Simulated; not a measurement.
# ThTi2O6 (C2/m): the host for defect calculations, part 4 of 4

Aim: the runs on the perfect crystal ThTi2O6 (C2/m) that a defect calculation needs first.

Plane-wave PAW DFPT, PBEsol; dielectric tensors, Born charges and zone-centre modes of the host; PAW set soft_1 (the session's first sound run).

So far. Step 2 (Dielectric tensors of the host): The principal values of the electronic dielectric tensor are 5.17, 5.68 and 5.77. The principal values of the static dielectric tensor are 19.78, 32.53 and 40.35.

## (6) Defect free supercell at the zone centre

Level of this step: plane-wave PAW DFT, PBEsol; single point of the defect-free host, a test of the k-point sampling; PAW set soft_1.

The supercell is run at the zone centre, to see how far that sampling misses the dense mesh.

System of this step: ThTi2O6 (C2/m). The cell holds 72 atoms: 8 Th, 16 Ti and 48 O. Cell: a = 7.618 Å, b = 10.564 Å, c = 13.084 Å, α = 71.9°, β = 73.1°, γ = 68.9°.

File pristine.sampling_gamma/input.yaml:

```yaml
crystal:
  lattice:
    - [0.0, -7.6176401822, 0.0]
    - [-9.8532487119, -3.8088200911, 0.0369701022]
    - [-2.9385627558, -3.8088200911, -12.1679260366]
  atoms:
    - { symbol: Th, position: [0.0, 0.0, 0.0] }
    - { symbol: Ti, position: [0.0884070368, 0.1265258802, 0.1966600462] }
    - { symbol: Ti, position: [0.4115929632, 0.3734741198, 0.3033399538] }
    - { symbol: O, position: [0.362013406, 0.0748816079, 0.20109158] }
    - { symbol: O, position: [0.137986594, 0.4251183921, 0.29890842] }
    - { symbol: O, position: [0.1725507014, 0.1018514893, 0.053047108] }
    - { symbol: O, position: [0.4876244978, 0.1802391198, 0.3445118846] }
    - { symbol: O, position: [0.0123755022, 0.3197608802, 0.1554881154] }
    - { symbol: O, position: [0.3274492986, 0.3981485107, 0.446952892] }
    - { symbol: Th, position: [0.0, 0.0, 0.5] }
    - { symbol: Ti, position: [0.0884070368, 0.1265258802, 0.6966600462] }
    - { symbol: Ti, position: [0.4115929632, 0.3734741198, 0.8033399538] }
    - { symbol: O, position: [0.362013406, 0.0748816079, 0.70109158] }
    - { symbol: O, position: [0.137986594, 0.4251183921, 0.79890842] }
    - { symbol: O, position: [0.1725507014, 0.1018514893, 0.553047108] }
    - { symbol: O, position: [0.4876244978, 0.1802391198, 0.8445118845] }
    - { symbol: O, position: [0.0123755022, 0.3197608802, 0.6554881154] }
    - { symbol: O, position: [0.3274492986, 0.3981485107, 0.946952892] }
    - { symbol: Th, position: [0.0, 0.5, 0.0] }
    - { symbol: Ti, position: [0.0884070368, 0.6265258802, 0.1966600462] }
    - { symbol: Ti, position: [0.4115929632, 0.8734741198, 0.3033399538] }
    - { symbol: O, position: [0.362013406, 0.5748816079, 0.20109158] }
    - { symbol: O, position: [0.137986594, 0.9251183921, 0.29890842] }
    - { symbol: O, position: [0.1725507014, 0.6018514893, 0.053047108] }
    - { symbol: O, position: [0.4876244978, 0.6802391198, 0.3445118846] }
    - { symbol: O, position: [0.0123755022, 0.8197608802, 0.1554881154] }
    - { symbol: O, position: [0.3274492986, 0.8981485107, 0.446952892] }
    - { symbol: Th, position: [0.0, 0.5, 0.5] }
    - { symbol: Ti, position: [0.0884070368, 0.6265258802, 0.6966600462] }
    - { symbol: Ti, position: [0.4115929632, 0.8734741198, 0.8033399538] }
    - { symbol: O, position: [0.362013406, 0.5748816079, 0.70109158] }
    - { symbol: O, position: [0.137986594, 0.9251183921, 0.79890842] }
    - { symbol: O, position: [0.1725507014, 0.6018514893, 0.553047108] }
    - { symbol: O, position: [0.4876244978, 0.6802391198, 0.8445118845] }
    - { symbol: O, position: [0.0123755022, 0.8197608802, 0.6554881154] }
    - { symbol: O, position: [0.3274492986, 0.8981485107, 0.946952892] }
    - { symbol: Th, position: [0.5, 0.0, 0.0] }
    - { symbol: Ti, position: [0.5884070368, 0.1265258802, 0.1966600462] }
    - { symbol: Ti, position: [0.9115929632, 0.3734741198, 0.3033399538] }
    - { symbol: O, position: [0.862013406, 0.0748816079, 0.20109158] }
    - { symbol: O, position: [0.637986594, 0.4251183921, 0.29890842] }
    - { symbol: O, position: [0.6725507014, 0.1018514893, 0.053047108] }
    - { symbol: O, position: [0.9876244978, 0.1802391198, 0.3445118846] }
    - { symbol: O, position: [0.5123755022, 0.3197608802, 0.1554881154] }
    - { symbol: O, position: [0.8274492986, 0.3981485107, 0.446952892] }
    - { symbol: Th, position: [0.5, 0.0, 0.5] }
    - { symbol: Ti, position: [0.5884070368, 0.1265258802, 0.6966600462] }
    - { symbol: Ti, position: [0.9115929632, 0.3734741198, 0.8033399538] }
    - { symbol: O, position: [0.862013406, 0.0748816079, 0.70109158] }
    - { symbol: O, position: [0.637986594, 0.4251183921, 0.79890842] }
    - { symbol: O, position: [0.6725507014, 0.1018514893, 0.553047108] }
    - { symbol: O, position: [0.9876244978, 0.1802391198, 0.8445118845] }
    - { symbol: O, position: [0.5123755022, 0.3197608802, 0.6554881154] }
    - { symbol: O, position: [0.8274492986, 0.3981485107, 0.946952892] }
    - { symbol: Th, position: [0.5, 0.5, 0.0] }
    - { symbol: Ti, position: [0.5884070368, 0.6265258802, 0.1966600462] }
    - { symbol: Ti, position: [0.9115929632, 0.8734741198, 0.3033399538] }
    - { symbol: O, position: [0.862013406, 0.5748816079, 0.20109158] }
    - { symbol: O, position: [0.637986594, 0.9251183921, 0.29890842] }
    - { symbol: O, position: [0.6725507014, 0.6018514893, 0.053047108] }
    - { symbol: O, position: [0.9876244978, 0.6802391198, 0.3445118846] }
    - { symbol: O, position: [0.5123755022, 0.8197608802, 0.1554881154] }
    - { symbol: O, position: [0.8274492986, 0.8981485107, 0.446952892] }
    - { symbol: Th, position: [0.5, 0.5, 0.5] }
    - { symbol: Ti, position: [0.5884070368, 0.6265258802, 0.6966600462] }
    - { symbol: Ti, position: [0.9115929632, 0.8734741198, 0.8033399538] }
    - { symbol: O, position: [0.862013406, 0.5748816079, 0.70109158] }
    - { symbol: O, position: [0.637986594, 0.9251183921, 0.79890842] }
    - { symbol: O, position: [0.6725507014, 0.6018514893, 0.553047108] }
    - { symbol: O, position: [0.9876244978, 0.6802391198, 0.8445118845] }
    - { symbol: O, position: [0.5123755022, 0.8197608802, 0.6554881154] }
    - { symbol: O, position: [0.8274492986, 0.8981485107, 0.946952892] }
basis:
  ecutwfc: 420
  xc_grid: 2
hamiltonian:
  xc: pbesol
  pseudopotentials: { kind: paw, paw: { folder: soft_1 }, xc_functional: pbe }
kpoints:
  mp_grid: { grid: [1, 1, 1] }
scf:
  occupations: { method: fermi_dirac, width: 0.01 }
  max_iter: 100
  lower_state_search: "off"
checkpoint:
  write: "../pristine.sampling_gamma.run"
  compress: false
  write_wavefunctions: false
  write_every: 100000
```

Run with:

```sh
$ dft run input.yaml --threads 4 --pin off --max-ram 17899MiB --backend cpu --events-out ev --progress --plain --runs-dir out
```

Numbers of over 12 decimals in the logs are rounded to 6 here.

The program printed:

```text
[...]
Crystal: 72 atoms, lattice volume = 914.134 Å³
Basis set: ecut = 420 eV, 17877 PW (Γ), exchange–correlation on 108×144×180 points (8 copies of the dense FFT grid, shifted against one another)
Bands: 360, of which v1, the nominal top of the filled ones, is band 288 counted from 1 (287 counted from 0)
Symmetry: 32 space group operations
[...]
k-points: 1
[...]
SCF iter   1: F=—  HF=-171125.261276 eV  |F-HF|=—  |Δ(HF+E_count)|=         —  Δρ=5.15e-2  dr2=3.18e1  ethr=3.10e-3  ⟨swp⟩=5.0  Hψ=1189  notcnv=0  defer=17
[...]
SCF iter  10: F=-171119.062616 eV  HF=-171119.062616 eV  |F-HF|=3.89e-8  |Δ(HF+E_count)|=   5.98e-7  Δρ=2.49e-6  dr2=6.78e-8  ethr=1.74e-11  ⟨swp⟩=3.0  Hψ=769  notcnv=0
SCF 1 converged in 10 iterations: F = -171119.062616 eV  dr2 = 6.78e-8
[...]
SCF converged after 10 iterations
Free energy (F): -171119.062616 eV
[...]
Internal energy: -171119.062616 eV  (E = F + TS)
E sigma→0 (E₀):  -171119.062616 eV
Fermi energy:    9.954068 eV
[...]
```

Run time: 7.4 s. Hardware: 4 threads of Arm Neoverse V2, shared host; peak memory 1.3 GiB; 27 s of CPU time.

## (7) What came out

```
electronic dielectric constant                                       : principal values (5.17, 5.68, 5.77)
static dielectric constant                                           : principal values (19.78, 32.53, 40.35)
gap on the k-mesh of the response run (PBEsol)                       : 3.04 eV
supercell relaxed in its symmetry less the displaced and relaxed one : 0.000 eV
energy an atom at the zone centre alone less that on the dense mesh  : -0.008 eV
```

In words: Step 3: First to last step the energy falls by 0.033 eV; the largest move, 0.017 Å, is that of O5 and 15 other atoms alike. Step 4: The energy fell by 2.084 eV from the randomly displaced start; against the sites as typed, O49 ends farthest off, by 0.02 Å, once the mean shift is taken out. The displaced cell ends within 0.01 eV of the symmetric one relaxed in its symmetry, so no lower structure shows in this supercell. The k-mesh can miss the band edges, so this gap is an upper bound at this level. All at zero temperature.

[Logs are printed without paths, hosts, clocks, repeated set-up lines and the standing remarks that a program may print on its own settings, such as how far it seeks lower states.]

[Hosts, paths, dates, database ids (printed as entryN), source tags and the programs' standing remarks are cut or masked in the printed files.]

[Runs of the host that timed out are not shown.]

[For some hosts the program warned that the k-mesh of the response run may be too coarse for force constants and the static dielectric constant; such warnings are not always shown.]
